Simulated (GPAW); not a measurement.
# F K edge and coordination

How does the coordination of the absorber show at the F K edge?

Each spectrum comes from a core-hole supercell calculation (GPAW, LDA, full core hole (charged cell), supercells with 6.2 to 7.6 Å between holes, Gaussian full width 0.9 eV up to 4 eV, rising linearly to 3.5 eV at 25 eV). Logs are left out.

### 1. The absorbers

| crystal | absorber's surroundings | own zero (eV) | rising edge (eV) | first and strongest maxima up to 24 eV above its own zero, eV (height) |
| --- | --- | --- | --- | --- |
| BaF2 (Frankdicksonite, Fm-3m) | 4 Ba at 2.68 Å (tetrahedral, site symmetry -43m) | 680.2 | 680.8 | 1.3 eV (1.84), 4.7 eV (2.77), 7.7 eV (1.06) and 18.2 eV (1.24) |
| BaF2 (P6_3/mmc) | 3 Ba at 2.57 Å and 2 Ba at 3.11 Å (distorted trigonal bipyramidal, site symmetry -6m2) | 680.5 | 680.8 | 1.0 eV (1.75), 3.4 eV (1.98), 9.9 eV (1.57) and 19.8 eV (1.05) |
| Ba2NF (R-3m) | 6 Ba at 2.95 Å (octahedral, site symmetry -3m) | 679.5 | 680.1 | 1.9 eV (1.88), 5.1 eV (1.32), 6.5 eV (1.17) and 14.5 eV (2.09) |

The rising edge is the photon energy at which the scaled intensity first reaches 0.6 (total-energy differences plus the lowest empty eigenvalue of the charged cell, less 9.9 eV, the free-atom term for the hole's spin); it carries a common error. In the free atom LDA prices this hole about 5 eV below PBE, which is itself good to a few eV.

### 2. The spectra

Energy from 679.5 eV, the lowest zero; each curve has a mean of 1 over its first 20 eV:

```csv
E (eV),BaF2 Fm-3m,BaF2 P6_3/mmc,Ba2NF R-3m
-2.00,0.00,0.00,0.00
-1.25,0.00,0.00,0.00
-0.50,0.00,0.00,0.02
0.25,0.00,0.00,0.27
1.00,0.25,0.11,1.25
1.75,1.69,1.44,1.87
2.50,1.09,1.49,1.53
3.25,0.85,1.56,0.91
4.00,1.34,1.89,1.12
4.75,1.66,1.90,1.27
5.50,2.75,1.07,1.22
6.25,0.77,0.40,1.14
7.00,0.38,0.39,1.02
7.75,0.77,0.63,0.60
8.50,1.04,0.66,0.47
9.25,0.68,0.81,0.37
10.00,0.57,1.14,0.29
10.75,0.77,1.53,0.35
11.50,0.78,1.45,0.49
12.25,0.67,1.12,0.74
13.00,0.63,0.88,1.20
13.75,0.70,0.74,1.81
14.50,0.88,0.64,2.09
15.25,1.02,0.56,1.85
16.00,1.04,0.55,1.42
16.75,1.00,0.63,1.02
17.50,1.04,0.79,0.73
18.25,1.18,0.94,0.59
19.00,1.24,1.01,0.54
19.75,1.12,1.04,0.52
20.50,0.89,1.05,0.50
21.25,0.68,1.05,0.49
22.00,0.59,1.03,0.54
22.75,0.63,0.99,0.66
23.50,0.77,0.95,0.82
24.25,0.95,0.90,0.99
25.00,1.09,0.86,1.12
25.75,1.14,0.85,1.20
26.50,1.09,0.88,1.23
27.25,1.01,0.95,1.25
28.00,0.97,1.04,1.26
28.75,1.02,1.11,1.26
29.50,1.13,1.15,1.24
30.25,1.22,1.14,1.18
```

### 3. Reading

After the best relative shift (up to 4 eV allowed) the most alike pair, BaF2 (P6_3/mmc) and BaF2 (Frankdicksonite, Fm-3m), differs by 42 % r.m.s., the least alike, Ba2NF (R-3m) and BaF2 (P6_3/mmc), by 58 %. Between 0 and 20 eV on the axis shown, these two part most near 14.6 eV, where Ba2NF (R-3m) is higher by 1.5. The rising edges span 0.8 eV, lowest for Ba2NF (R-3m). A K edge sees empty p states on the absorber.

 Lifetime broadening is put in by hand, and intensities beyond about 20 eV depend on it. Meshes are coarse enough for small ripples in BaF2 (Frankdicksonite, Fm-3m), BaF2 (P6_3/mmc) and Ba2NF (R-3m). Some cells keep the holes under 6.5 Å apart, so shapes are probably not fully converged. BaF2 (P6_3/mmc) has several inequivalent sites of the absorber; only the listed one is shown, while a measurement adds them all. The structures are entries of the Crystallography Open Database and the Materials Project (computed), used as given.

Measured cost of this study's runs, whether or not they are used above (GPAW, LDA, cutoff 500 eV), on shared hosts:

| run | formula | atoms | k-mesh | spectrum's k-mesh | empty bands | core hole | hardware | wall time |
| --- | --- | --- | --- | --- | --- | --- | --- | --- |
| SCF | Ba2NF | 4 | 7×7×7 | – | – | – | 4 MPI ranks of Intel Xeon Platinum 8375C at 2.90GHz (Ice Lake) | 77 s |
| SCF | Ba2NF | 12 | 2×2×2 | – | – | – | 4 MPI ranks of Intel Xeon Platinum 8375C at 2.90GHz (Ice Lake) | 28 s |
| core-level spectrum | Ba2NF | 12 | 2×2×2 | 3×3×3 | 169 | FCH | 4 MPI ranks of Intel Xeon Platinum 8375C at 2.90GHz (Ice Lake) | 1.8 min |
| SCF | BaF2 | 6 | 7×7×4 | – | – | – | 4 MPI ranks of Arm Neoverse N1 | 91 s |
| SCF | BaF2 | 18 | 3×3×3 | – | – | – | 4 MPI ranks of Arm Neoverse N1 | 2.8 min |
| core-level spectrum | BaF2 | 18 | 3×3×3 | 4×4×4 | 193 | FCH | 4 MPI ranks of Arm Neoverse N1 | 26 min |
| SCF | BaF2 | 3 | 7×7×7 | – | – | – | 4 MPI ranks of Arm Neoverse V1 | 6.3 s |
| SCF | BaF2 | 12 | 3×3×3 | – | – | – | 4 MPI ranks of Arm Neoverse V1 | 17 s |
| core-level spectrum | BaF2 | 12 | 3×3×3 | 4×4×4 | 144 | FCH | 4 MPI ranks of Arm Neoverse V1 | 92 s |

[Logs are printed without paths, hosts, clocks, repeated set-up lines and the standing remarks that a program may print on its own settings, such as how far it seeks lower states.]

[Hosts, paths, dates, database ids (printed as entryN), source tags and the programs' standing remarks are cut or masked in the printed files.]
